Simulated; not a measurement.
# P_Zn in ZnP2O6 (C2/c), charge +1, part 2 of 3

One charge state (+1) of a antisite in ZnP2O6 (C2/c), run in a cell of 72 host atoms with 1 Zn taken out and 1 P put in.

Plane-wave PAW DFT, PBEsol; relaxation and single points of a defect supercell at fixed charge in a uniform background.

So far: Set-up; Relaxing the atoms, PBEsol.

**2. Relaxing the atoms, PBEsol (continued)**

Level of this step: plane-wave PAW DFT, PBEsol; relaxation of all atoms of a defect supercell at fixed charge in a uniform background.

The steps of the relaxation (22 of 23):

```
step  energy less that of the first step (eV)  largest force component (eV/Å)
   1                                   0.0000                          7.1329
   2                                  -1.9760                          3.8316
   3                                  -3.2070                          1.0803
   4                                  -3.1842                          0.4461
   5                                  -3.3392                          0.3567
   6                                  -3.3903                          0.3396
   7                                  -3.4203                          0.2063
   8                                  -3.4463                          0.1872
   9                                  -3.4247                          0.9333
  10                                  -3.4914                          0.2526
  11                                  -3.5051                          0.6152
  13                                  -3.5378                          0.3040
  14                                  -3.5537                          0.1194
  15                                  -3.5560                          0.1753
  16                                  -3.5684                          0.0926
  17                                  -3.5197                          0.4507
  18                                  -3.5717                          0.0394
  19                                  -3.5726                          0.0357
  20                                  -3.5696                          0.1194
  21                                  -3.5731                          0.0260
  22                                  -3.5724                          0.0477
  23                                  -3.5733                          0.0105
```

Relaxation steps 4, 9, 17, 20, 22 were tried and not accepted.

The atoms that moved most (Å, from the sites as typed, ahead of the random displacement, the mean shift of all atoms taken out):

```
atom      dx      dy      dz  length
 O28  -0.433   0.166  -0.343   0.577
 O44  -0.186  -0.309  -0.105   0.376
  P3  -0.106   0.253  -0.185   0.331
 O68  -0.040   0.295   0.086   0.310
 O31   0.141   0.102  -0.115   0.209
 O71   0.015   0.002   0.204   0.205
 O35   0.084  -0.117   0.132   0.195
 P12  -0.158   0.031  -0.101   0.190
```

The largest force component ends at 0.0105 eV/Å, within the tolerance of 0.02 eV/Å. The energy fell by 3.57 eV, counted from the randomly displaced start.

Neighbours of P3 at the end:

```
atom  distance (Å)
 O31         1.732
 O28         1.735
 O68         1.761
 O43         2.429
 O71         2.496
 O45         2.552
 P24         2.976
 P12         3.136
 P15         3.167
```

**3. Single point on the relaxed structure**

The relaxed structure is kept and the sampling changed to a 2×2×2 shifted mesh. This run also reports how far each state near the gap is spread.

The sampling is now a 2×2×2 shifted mesh.

Contents of qp1.point/input.yaml:

```yaml
crystal:
  checkpoint: "../qp1.relax.run"
  host: checkpoint
total_charge: 1
basis:
  ecutwfc: 420
  xc_grid: 2
hamiltonian:
  xc: pbesol
kpoints:
  mp_grid: { grid: [2, 2, 2], shift: [0.5, 0.5, 0.5] }
scf:
  occupations: { method: fermi_dirac, width: 0.01 }
  max_iter: 80
output:
  forces: true
  eigenvalues: true
  charged_corrections:
    epsilon: [2.92, 3.0, 2.95]
    static_epsilon: [[6.07, 0.0, -0.33], [0.0, 7.97, 0.0], [-0.33, 0.0, 7.91]]
    defect_position: [0.684134, 0.565866, 0.434134]
  eigenstates: { localisation: true }
  populations: true
  band_densities: [{ bands: [v1, v1] }, { bands: [c1, c1] }]
  write_density: true
  write_potential: true
  volumetric_format: npy
checkpoint:
  read: "../qp1.relax.run"
  write: "../qp1.point.run"
  compress: false
  write_wavefunctions: false
  write_every: 100000
```

On the command line:

```sh
dft run input.yaml --threads 4 --pin off --max-ram 7536MiB --backend cpu --events-out ev --progress --plain --runs-dir out
```

Numbers of over 12 decimals in the logs are rounded to 6 here.

What it wrote:

```text
[...]
crystal.checkpoint: the structure is that of <dir>, a `relax` run, at its step 23: its result, under pbesol at a charge of 1 e; 72 atoms read, 0 with a starting moment; crystal.structure_sha256 for this input is
[...]
Crystal: 72 atoms, lattice volume = 823.122 Å³
Basis set: ecut = 420 eV, 16069 PW (Γ), exchange–correlation on 144×128×180 points (8 copies of the dense FFT grid, shifted against one another)
Bands: 300, of which v1, the nominal top of the filled ones, is band 228 counted from 1 (227 counted from 0)
Symmetry: 1 space group operations
[...]
k-points: 4 of 8 (time reversal used)
[...]
Stability of the state it starts from, as read at its close in the unpolarized treatment: not read negative (Ritz values of 1 − χ₀K, real part plus size of imaginary part, from 1.1 to 1.3, by its mixing steps under no symmetry)
[...]
iter 1 solved again at ethr=3.31e-7 eV; its pass at ethr=3.10e-3 eV (dr2=1.51e-3 eV) is discarded
[...]
SCF iter   6: F=-62498.728033 eV  HF=-62498.728033 eV  |F-HF|=3.39e-9  |Δ(HF+E_count)|=   2.76e-8  Δρ=1.56e-6  dr2=1.89e-8  ethr=2.19e-11  ⟨swp⟩=10.2  Hψ=7942  notcnv=0
SCF 1 converged in 6 iterations: F = -62498.728033 eV  dr2 = 1.89e-8
[...]
SCF converged after 6 iterations
Free energy (F): -62498.728033 eV
[...]
Internal energy: -62498.728033 eV  (E = F + TS)
E sigma→0 (E₀):  -62498.728033 eV
Fermi energy:    7.492117 eV
[...]
--- Forces (eV/Å), atoms counted from 1 ---
  atom   1  Zn    -0.00069669     0.00118725     0.00134446
  atom   2  Zn    -0.00608949     0.00082849     0.00143211
  atom   3  P      0.01320498    -0.02268504     0.00460029
  [... 3 atoms left out ...]
  atom   7  Zn    -0.00176337     0.00176526    -0.00333752
  [... 11 atoms left out ...]
  atom  19  P     -0.01292433    -0.00391446    -0.00707876
  [... 4 atoms left out ...]
  atom  24  P      0.01598565    -0.00442358     0.00005178
  [... 3 atoms left out ...]
  atom  28  O      0.01640278     0.02563372    -0.00536171
  [... 2 atoms left out ...]
  atom  31  O     -0.02636115     0.01217872    -0.00590190
  [... 11 atoms left out ...]
  atom  43  O     -0.01960158    -0.00403481     0.01252156
  [... 1 atom left out ...]
  atom  45  O      0.00629068    -0.00016157     0.00729534
  [... 22 atoms left out ...]
  atom  68  O     -0.01307328    -0.00484934    -0.01262780
  [... 2 atoms left out ...]
  atom  71  O      0.01210122     0.00073149     0.00724784
  [... 1 atom left out ...]
  max |Σ_I F_I| component: 1.99e-5 eV/Å
--- Charged-cell corrections in eV (Makov–Payne, q = +1.000 e, ε = [2.920, 3.000, 2.950] of the electrons, [[6.070, 0.000, -0.330], [0.000, 7.970, 0.000], [-0.330, 0.000, 7.910]] with the ions) ---
[...]
F Makov-Payne    = n/a  (the rows are of the electrons' constant alone; dft place-levels tells what screens the charge)
[...]
--- Band table (eV) ---
[...]
[... further k-points left out ...]
--- Löwdin populations: 72 sites ---
  site symbol       q [e]
     0     Zn     10.4753
     1     Zn     10.4774
     2      P      3.6753
  [... 3 atoms left out ...]
     6     Zn     10.4753
  [... 11 atoms left out ...]
    18      P      2.8381
  [... 4 atoms left out ...]
    23      P      2.8121
  [... 3 atoms left out ...]
    27      O      6.6898
  [... 2 atoms left out ...]
    30      O      6.6983
  [... 11 atoms left out ...]
    42      O      6.8265
  [... 1 atom left out ...]
    44      O      6.8443
  [... 22 atoms left out ...]
    67      O      6.6934
  [... 2 atoms left out ...]
    70      O      6.8374
  [... 1 atom left out ...]
  spilling = 0.015506 (of n_electrons = 456.000000)
--- Band densities, each state counted as filled ---
  window                                       electrons  max residual (eV)  cut levels
  bands: [v1, v1]                               2.000000             2.8e-9           0
  bands: [c1, c1]                               2.000000             2.4e-4           0
```

The job ended after 1.8 min (4 threads of Arm Neoverse V1, shared host; peak memory 4.4 GiB; 7 min of CPU time).

Under PBEsol at a 2×2×2 shifted mesh the largest force component on this structure is 0.03 eV/Å.

States next to the filling edge at the first k-point, on the run's own zero (eigenstates.tsv). The participation number counts the atoms that a state is spread over, of 72; bands count from 0.

```
spin  band  energy (eV)  occupation  participation  largest share on  share
both   222        4.218        2.00           26.7               O25   0.09
both   223        4.266        2.00           24.5               O34   0.11
both   224        4.300        2.00           29.1               Zn2   0.07
both   225        4.357        2.00           29.3               O35   0.07
both   226        4.415        2.00           14.6               O71   0.16
both   227        5.402        2.00            7.0                P3   0.31
both   228        9.589        0.00           60.4                P3   0.04
both   229        9.777        0.00            6.2                P3   0.38
both   230       10.256        0.00            7.8                P3   0.33
both   231       10.533        0.00           14.0                P3   0.22
both   232       10.778        0.00           36.6               Zn1   0.08
```

Under PBEsol at the first k-point of a 2×2×2 shifted mesh, the highest filled state is spread over 7 of 72 atoms, and the lowest empty one, 4.19 eV above it, is spread over 60 of 72 atoms.

Valence electrons by atom (Löwdin), nearest atoms first, with the excess over far atoms of the same element, which can also hold differences between inequivalent host sites (the log counts sites from 0):

```
atom  distance from the centre (Å)  electrons  excess
  P3                          0.33      3.675   0.848
 O28                          1.90      6.690  -0.137
 O68                          1.93      6.693  -0.133
 O31                          1.95      6.698  -0.128
 O71                          2.24      6.837   0.011
 O43                          2.25      6.826   0.000
 O45                          2.32      6.844   0.018
 Zn7                          3.15     10.475  -0.001
```

Smooth density of the highest filled band in the bc plane at fractional x = 0.684, through the centre, with atoms of P and Zn and O within 0.45 Å of it.

Ten steps, logarithmic in the rise over the least value, from '0' (0.00 Å⁻³) to '9' (0.35 Å⁻³), each cell a mean:
```
000000000000001100000000000
000001210000001210000000000
000000243000000010000000000
000000034100000000000000000
000000014420000000000000000
000000000000000000000000000
000000000134310001100000000
000000000135541001000000000
000000000003431000000000001
311000000002687410000000001
120000000001267631000000000
000000000002334421000000000
000000000002434785200000000
000000000001477998520000000
000000111000147999740110000
000000233210012466641121000
000000011010024664220011000
000000000000002699510000000
000000000000001358620000000
000000000000000356752000000
000000000001222213443100000
011000000001232431111100000
012100000000011121000000000
000000000000000000000000000
```
Columns run along b (9.5 Å), rows up along c (13.2 Å). Atoms in or near the plane, at fractional coordinates: P at (0.52, 0.46), Zn at (0.56, 0.94), P at (0.52, 0.19), P at (0.50, 0.69), O at (0.52, 0.12), O at (0.47, 0.63), O at (0.05, 0.11), O at (0.03, 0.61), O at (0.64, 0.23), O at (0.64, 0.71), O at (0.30, 0.35), O at (0.29, 0.85).

Smooth density of the lowest empty band in the bc plane at fractional x = 0.684, through the centre, with atoms of P and Zn and O within 0.45 Å of it.

Ten steps, logarithmic in the rise over the least value, from '_' (-0.23 × 1e-2 Å⁻³) to '@' (2.45 × 1e-2 Å⁻³), each cell a mean:
```
++++++++++++****++++++******==++******++++++++++++++++
++++++++++++**++++++++++**##++__==##****++++**++++++++
++++++++++++++****++++++++**####**####**++++++++++++++
++++++++++++++##@@@@**++++++**########**++++==++++++++
++++++++++++++++%%@@##++++++++++****##****++++==++++++
++++++++++++++++++**####****++**************++++++++++
++++++++++++++++++**%%@@@@##**##@@@@##**********++++++
++++++++++++++++++++**%%@@@@@@%%##@@@@**++**********++
**++++++++++++++++++++##%%%%%%@@%%****++++++**********
%%%%**++++++++++++******##@@@@##******++++++++********
**####**++++++++++**%%%%%%##%%%%**++++++++++++++++++++
++++++++++++**++++++##%%@@@@%%##**++++++++++++++++++++
++++++++++******++++**##%%####%%%%##++++++++++++++++++
++++++++++++++++++++**%%@@@@%%##%%%%##**++++++++++++++
++++++++++++**####++++**##%%@@@@%%##****++++++++++++++
++++++++++++++**@@@@**++++****####****++++++++++++++++
++++++++++++++++**##**++++++++****++++++++++++++++++++
++++++++++++++++++++++******++**%%%%**++++++++++++++++
++++++++++++++++++++**********++##@@##++++++++++++++++
++++++++++++++++++++++++++++++****##%%**++++++++++++++
++++++++++++++++++++++++++****++++****++++++++++++++++
++****++++++++++++++++++++##%%##++++++++++++++++++++++
++**####++++++++++++++++++++******++++++++++++++++++++
++++++++++++++++++++++******++++++++++++++++++++++++++
```
Columns run along b (9.5 Å), rows up along c (13.2 Å). Atoms in or near the plane, at fractional coordinates: P at (0.52, 0.46), Zn at (0.56, 0.94), P at (0.52, 0.19), P at (0.50, 0.69), O at (0.52, 0.12), O at (0.47, 0.63), O at (0.05, 0.11), O at (0.03, 0.61), O at (0.64, 0.23), O at (0.64, 0.71), O at (0.30, 0.35), O at (0.29, 0.85).

Electrostatic potential energy in the bc plane at fractional x = 0.684, through the centre, with atoms of P and Zn and O within 0.45 Å of it. With pseudopotentials it is smooth inside the atoms' cores, unlike the true potential.

Ten even steps from '0' (-45 eV) to '9' (11 eV), each cell a mean:
```
999998889998631247999999999
999998888999852114799987789
899998435899997433689987556
789999510379999887899998765
889999973147889999999999988
999999999752146546999999999
999999999973001310279999999
999999999986300242148999999
579999999984224578779999987
324899999997312689999999997
853589999887654799999999999
998888889974113689999999999
999987788986100158999999999
999998778898620016999998889
899998424799986457899998777
689999610169999989999999865
788999974237788778999999987
889999999864235312699999999
999999999985100320159999999
999999999998620056568999999
679999999999732468999999998
523799999999841268999999998
964489999999886569999999999
999888899998655789999999999
```
Columns run along b (9.5 Å; values clipped at the 3rd and 97th percentile), rows up along c (13.2 Å). Atoms in or near the plane, at fractional coordinates: P at (0.52, 0.46), Zn at (0.56, 0.94), P at (0.52, 0.19), P at (0.50, 0.69), O at (0.52, 0.12), O at (0.47, 0.63), O at (0.05, 0.11), O at (0.03, 0.61), O at (0.64, 0.23), O at (0.64, 0.71), O at (0.30, 0.35), O at (0.29, 0.85).

(Part 2 of 3 ends here.)

[Logs are printed without paths, hosts, clocks, repeated set-up lines and the standing remarks that a program may print on its own settings, such as how far it seeks lower states.]

[Hosts, paths, dates, database ids (printed as entryN), source tags and the programs' standing remarks are cut or masked in the printed files.]

[A defect's name tells the site on which it was built; relaxed atoms can leave that site.]

[For some hosts the program warned that the k-mesh of the response run may be too coarse for force constants and the static dielectric constant; such warnings are not shown here.]
